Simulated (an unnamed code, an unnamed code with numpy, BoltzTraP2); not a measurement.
# CdWO4: band edges, effective masses and transport, part 3 of 4

How do electrons and holes move in CdWO4? Find the band edges, their curvature and the transport coefficients against doping.

unnamed code; DFT LDA, scalar-relativistic, plane waves, PAW.

So far. Step 4 (Bands over the whole zone): On this path the gap is indirect, 2.93 eV, with the valence top at Z and the conduction bottom between Z and D. The least direct gap is 2.97 eV. Step 7 (Effective masses): The refined gap is 2.853 eV, 54 meV under the value on the ground-state mesh, which misses an extremum. Spin–orbit coupling is left out, and with these heavy atoms it can move the edges and change the masses.

**8. Transport from the interpolated bands**

The bands are interpolated by star functions and summed on a fine mesh. With rigid bands and one relaxation time τ, the Seebeck coefficient is free of τ and the conductivities scale with it.

This step: DFT LDA, scalar-relativistic, plane waves, PAW (unnamed code with numpy post-processing).

Numbers from this step:

| Property | Result |
| --- | --- |
| hole density-of-states mass at 300 K | 4.92 m_e, all valleys |
| electron density-of-states mass at 300 K | 2.71 m_e, all valleys; rough where light |
| gap used | 2.853 eV |

Rigid bands, constant relaxation time; rows that the mesh does not resolve are left out. Transport, by row, the first 40 of 48 rows:

```csv
T (K),"doping (cm^-3, + holes)",mu - E_VBM (eV),S x (uV/K),S y (uV/K),S z (uV/K),sigma/tau x (1/(Ω m s)),sigma/tau y (1/(Ω m s)),sigma/tau z (1/(Ω m s)),kappa_e/tau x (W/(m K s)),kappa_e/tau y (W/(m K s)),kappa_e/tau z (W/(m K s)),S² sigma/tau x (W/(m K² s)),S² sigma/tau y (W/(m K² s)),S² sigma/tau z (W/(m K² s)),"R_H, B along z (cm³/C)",Lorenz number (1e-8 V²/K²),conductivity mass (m_e),minority/majority carriers,mean S with tau ~ 1/DOS (uV/K)
300,-1.00e21,2.979,-62.3,-80.5,-73.5,1.73e19,1.32e19,1.87e19,1.05e14,8.69e13,1.22e14,6.71e10,8.59e10,1.01e11,-0.00595,2.12,1.72,2.50e-51,-42.6
300,-3.00e20,2.902,-137.5,-155.8,-142.9,6.11e18,3.98e18,6.20e18,3.32e13,2.39e13,3.61e13,1.16e11,9.66e10,1.27e11,-0.0203,1.91,1.56,1.60e-49,-105.6
300,-1.00e20,2.858,-220.3,-239.5,-224.6,2.14e18,1.30e18,2.14e18,1.11e13,7.60e12,1.18e13,1.04e11,7.48e10,1.08e11,-0.0613,1.82,1.52,2.60e-48,-180.7
300,-3.00e19,2.822,-319.1,-338.8,-323.1,6.52e17,3.87e17,6.51e17,3.30e12,2.23e12,3.49e12,6.64e10,4.44e10,6.80e10,-0.204,1.78,1.5,3.60e-47,-276.2
300,-1.00e19,2.792,-412.3,-432.2,-416.2,2.18e17,1.29e17,2.18e17,1.10e12,7.40e11,1.16e12,3.71e10,2.40e10,3.77e10,-0.613,1.77,1.5,3.50e-46,-368.3
300,-3.00e18,2.76,-515.5,-535.5,-519.4,6.56e16,3.85e16,6.54e16,3.29e11,2.21e11,3.48e11,1.74e10,1.10e10,1.77e10,-2.05,1.77,1.5,3.90e-45,-471.2
300,-1.00e18,2.732,-610,-630,-613.9,2.19e16,1.28e16,2.18e16,1.10e11,7.37e10,1.16e11,8.14e9,5.09e9,8.22e9,-6.14,1.76,1.5,3.60e-44,-565.6
300,-1.00e17,2.672,-808.4,-828.3,-812.2,2.19e15,1.28e15,2.18e15,1.10e10,7.37e9,1.16e10,1.43e9,8.81e8,1.44e9,-61.4,1.76,1.49,3.60e-42,-763.9
300,1.00e17,0.2046,910.9,930.2,910.4,2.31e15,7.12e14,1.75e15,1.02e10,3.61e9,8.06e9,1.92e9,6.17e8,1.45e9,45.9,1.53,1.77,3.60e-42,819.6
300,1.00e18,0.145,712.6,731.8,712,2.31e16,7.12e15,1.75e16,1.02e11,3.61e10,8.06e10,1.17e10,3.82e9,8.86e9,4.59,1.53,1.77,3.60e-44,621.3
300,3.00e18,0.1166,618,637.2,617.4,6.94e16,2.14e16,5.24e16,3.07e11,1.08e11,2.42e11,2.65e10,8.68e9,2.00e10,1.53,1.53,1.77,4.00e-45,526.8
300,1.00e19,0.0853,514.5,533.6,513.9,2.31e17,7.12e16,1.74e17,1.02e12,3.61e11,8.04e11,6.10e10,2.03e10,4.60e10,0.458,1.53,1.78,3.50e-46,423.7
300,3.00e19,0.0566,420.5,439.5,420,6.87e17,2.13e17,5.19e17,3.05e12,1.08e12,2.40e12,1.22e11,4.12e10,9.15e10,0.152,1.53,1.79,3.90e-47,330.9
300,1.00e20,0.0241,319,337.4,318.6,2.24e18,7.05e17,1.69e18,9.96e12,3.59e12,7.86e12,2.28e11,8.02e10,1.72e11,0.045,1.54,1.82,3.30e-48,233.3
300,3.00e20,-0.0078,229.6,247.1,229.8,6.37e18,2.07e18,4.79e18,2.86e13,1.07e13,2.26e13,3.36e11,1.26e11,2.53e11,0.0144,1.56,1.92,3.20e-49,154.1
300,1.00e21,-0.05,137.9,155.7,140.6,1.84e19,6.37e18,1.38e19,8.67e13,3.50e13,6.92e13,3.50e11,1.54e11,2.72e11,0.00377,1.65,2.2,1.90e-50,88.9
600,-1.00e21,2.958,-114.9,-138.9,-135.6,1.48e19,1.24e19,1.71e19,1.45e14,1.30e14,1.98e14,1.95e11,2.38e11,3.15e11,-0.00592,1.78,1.91,1.50e-25,-79.7
600,-3.00e20,2.863,-205.7,-231,-222.1,5.13e18,3.83e18,5.58e18,4.56e13,3.92e13,5.97e13,2.17e11,2.04e11,2.75e11,-0.0201,1.66,1.74,3.20e-24,-169.1
600,-1.00e20,2.796,-296.3,-322,-311.3,1.78e18,1.28e18,1.91e18,1.53e13,1.30e13,1.98e13,1.56e11,1.33e11,1.85e11,-0.0606,1.61,1.7,3.50e-23,-257.9
600,-3.00e19,2.731,-398.6,-424.4,-413.1,5.42e17,3.84e17,5.77e17,4.60e12,3.88e12,5.93e12,8.62e10,6.92e10,9.85e10,-0.202,1.6,1.69,4.10e-22,-359.3
600,-1.00e19,2.673,-492.8,-518.7,-507.2,1.82e17,1.28e17,1.93e17,1.54e12,1.29e12,1.98e12,4.41e10,3.45e10,4.96e10,-0.606,1.59,1.68,3.80e-21,-453.3
600,-3.00e18,2.61,-596.4,-622.3,-610.8,5.45e16,3.84e16,5.79e16,4.61e11,3.87e11,5.93e11,1.94e10,1.49e10,2.16e10,-2.02,1.59,1.68,4.30e-20,-556.8
600,-1.00e18,2.553,-691,-717,-705.4,1.82e16,1.28e16,1.93e16,1.54e11,1.29e11,1.98e11,8.68e9,6.59e9,9.61e9,-6.06,1.59,1.68,3.80e-19,-651.4
600,-1.00e17,2.434,-889.5,-915.4,-903.8,1.82e15,1.28e15,1.93e15,1.54e10,1.29e10,1.98e10,1.44e9,1.07e9,1.58e9,-60.6,1.59,1.68,3.80e-17,-849.8
600,1.00e17,0.4799,989.1,1016,992.7,1.54e15,5.86e14,1.18e15,1.09e10,5.29e9,8.62e9,1.51e9,6.06e8,1.17e9,33.7,1.25,2.55,3.80e-17,941.1
600,1.00e18,0.3608,790.6,818.1,794.3,1.54e16,5.86e15,1.18e16,1.09e11,5.29e10,8.62e10,9.64e9,3.92e9,7.46e9,3.37,1.25,2.55,3.80e-19,742.7
600,3.00e18,0.304,696,723.5,699.6,4.63e16,1.76e16,3.55e16,3.28e11,1.59e11,2.59e11,2.24e10,9.20e9,1.74e10,1.12,1.25,2.55,4.30e-20,648.1
600,1.00e19,0.2416,592.3,619.8,595.9,1.54e17,5.86e16,1.18e17,1.09e12,5.29e11,8.62e11,5.41e10,2.25e10,4.20e10,0.336,1.25,2.56,3.80e-21,544.5
600,3.00e19,0.1846,497.7,525.2,501.4,4.61e17,1.76e17,3.54e17,3.28e12,1.59e12,2.58e12,1.14e11,4.84e10,8.89e10,0.112,1.25,2.56,4.20e-22,450.3
600,1.00e20,0.1215,394.4,421.9,398.1,1.52e18,5.83e17,1.17e18,1.09e13,5.29e12,8.58e12,2.37e11,1.04e11,1.85e11,0.033,1.26,2.58,3.80e-23,348.2
600,3.00e20,0.0622,300.8,328.4,304.6,4.47e18,1.73e18,3.44e18,3.24e13,1.58e13,2.55e13,4.04e11,1.87e11,3.19e11,0.0106,1.27,2.63,4.00e-24,257.9
600,1.00e21,-0.0085,200.3,228.6,204.6,1.39e19,5.60e18,1.07e19,1.05e14,5.26e13,8.22e13,5.56e11,2.92e11,4.48e11,0.00278,1.33,2.8,3.00e-25,167.2
900,-1.00e21,2.921,-154.1,-174,-181.5,1.22e19,1.08e19,1.53e19,1.52e14,1.32e14,2.34e14,2.90e11,3.28e11,5.04e11,-0.00609,1.5,2.2,9.40e-17,-115.3
900,-3.00e20,2.804,-250.1,-272.7,-275,4.15e18,3.42e18,4.91e18,4.79e13,4.15e13,7.23e13,2.60e11,2.55e11,3.71e11,-0.0205,1.44,2.03,1.40e-15,-211.2
900,-1.00e20,2.711,-342.5,-365.8,-366.4,1.44e18,1.16e18,1.67e18,1.62e13,1.40e13,2.43e13,1.68e11,1.55e11,2.25e11,-0.0618,1.42,1.98,1.40e-14,-303.2
900,-3.00e19,2.615,-445.5,-468.9,-469.1,4.36e17,3.48e17,5.05e17,4.87e12,4.21e12,7.29e12,8.65e10,7.66e10,1.11e11,-0.206,1.41,1.97,1.60e-13,-406
900,-1.00e19,2.529,-539.9,-563.4,-563.4,1.46e17,1.16e17,1.69e17,1.63e12,1.40e12,2.43e12,4.25e10,3.69e10,5.36e10,-0.618,1.41,1.96,1.50e-12,-500.4
900,-3.00e18,2.436,-643.6,-667.1,-667,4.38e16,3.49e16,5.07e16,4.88e11,4.21e11,7.30e11,1.81e10,1.55e10,2.25e10,-2.06,1.41,1.96,1.60e-11,-604
900,-1.00e18,2.35,-738.2,-761.8,-761.7,1.46e16,1.16e16,1.69e16,1.63e11,1.40e11,2.43e11,7.96e9,6.75e9,9.80e9,-6.19,1.41,1.96,1.50e-10,-698.6
900,-1.00e17,2.172,-936.6,-960.2,-960.1,1.46e15,1.16e15,1.69e15,1.63e10,1.40e10,2.43e10,1.28e9,1.07e9,1.56e9,-61.9,1.41,1.96,1.50e-8,-897.1
```

Mean of the diagonal. Table of Seebeck coefficient by p-type doping:

```csv
p-type doping (cm^-3),300 K (μV/K),600 K (μV/K),900 K (μV/K)
1.0e17,917,999,1038
1.0e18,719,801,839
3.0e18,624,706,745
1.0e19,521,603,641
3.0e19,427,508,546
1.0e20,325,405,443
3.0e20,236,311,348
1.0e21,145,211,246
```

The density of states has structure finer than the step of the table below, so its rows give means over 0.1 eV, whole bins alone (the curve runs from -1.5 to 4.34 eV). Peaks (eV: height): -1.06: 13.7, -0.94: 14.8, -0.72: 14.7, -0.50: 13.1, 3.26: 7.49, 3.86: 11.1, 4.06: 10.8.

Density of states against energy, zero at the valence-band maximum; means over each step:

```csv
energy (eV),density of states (states/eV/cell)
-1.4,9.71
-1.3,9.76
-1.2,10.9
-1.1,12.1
-1.0,12.5
-0.9,12.6
-0.8,12.7
-0.7,14.2
-0.6,11.1
-0.5,12.1
-0.4,10.5
-0.3,8.87
-0.2,7.41
-0.1,6.58
0.0,0.836
0.1,0
0.2,0
0.3,0
0.4,0
0.5,0
0.6,0
0.7,0
0.8,0
0.9,0
1.0,0
1.1,0
1.2,0
1.3,0
1.4,0
1.5,0
1.6,0
1.7,0
1.8,0
1.9,0
2.0,0
2.1,0
2.2,0
2.3,0
2.4,0
2.5,0
2.6,0
2.7,0
2.8,0.0168
2.9,0.934
3.0,1.88
3.1,3.30
3.2,6.04
3.3,5.47
3.4,4.17
3.5,4.22
3.6,5.08
3.7,7.50
3.8,10.1
3.9,10.4
4.0,9.26
4.1,9.87
4.2,6.65
```

Settings: bands on 8×8×8 points, 984 star functions (5 a point), sums on 48×40×42; no shift of the gap.

The thermal density-of-states mass of electrons, 2.7 mₑ, differs from 2.4 mₑ from the curvature and the valley count: higher valleys or non-parabolic bands add states within kT.

**9. The same bands in BoltzTraP2**

BoltzTraP2 reads the same dense bands, as an independent check.

This step: DFT LDA, scalar-relativistic, plane waves, PAW; rigid bands, constant relaxation time (BoltzTraP2 26.3.1).

Started as:

```bash
$ btp2 -vv -n 4 interpolate -m 5 -e -0.12 -E 0.12 boltztrap.boltztrap
$ btp2 -vv -n 4 integrate interpolation.bt2 300:1000:300
```

Numbers of over 12 decimals in the logs are rounded to 6 here.

Log:

```text
[... loader messages cut ...]
INFO    │ successfully loaded a VASP calculation
INFO    │ Fermi energy: 0.374406
INFO    │ Number of independent second-order linear response tensors: 4
INFO    │ Nvalence (before BANDANA) = 116.0
INFO    │ BANDANA output
INFO    │ 47 0.232235 0.257672 True
INFO    │ 48 0.243229 0.269937 True
INFO    │ 49 0.250013 0.273129 True
INFO    │ 50 0.261367 0.280813 True
INFO    │ 51 0.265624 0.285260 True
INFO    │ 52 0.275176 0.291761 True
INFO    │ 53 0.280138 0.297885 True
INFO    │ 54 0.288757 0.304432 True
INFO    │ 55 0.289991 0.309869 True
INFO    │ 56 0.299113 0.316669 True
INFO    │ 57 0.304125 0.321412 True
INFO    │ 58 0.427250 0.453550 True
INFO    │ 59 0.440500 0.466310 True
INFO    │ 60 0.455468 0.471220 True
INFO    │ 61 0.458813 0.481115 True
INFO    │ 62 0.468695 0.494928 True
INFO    │ 63 0.474665 0.504788 True
INFO    │ 70 0.655828 0.6846757
```

Elapsed: 8.1 s, on 4 threads of Intel Xeon at 2.50GHz (Skylake/Cascade Lake), shared host; peak memory 1.2 GiB; 8.9 s of CPU time.

[end of part 3 of 4]

[Launcher and loader lines and one remark on files are left out of these logs.]

[Logs are printed without paths, hosts, clocks, repeated set-up lines and the standing remarks that a program may print on its own settings, such as how far it seeks lower states.]

[Hosts, paths, dates, database ids (printed as entryN), source tags and the programs' standing remarks are cut or masked in the printed files.]
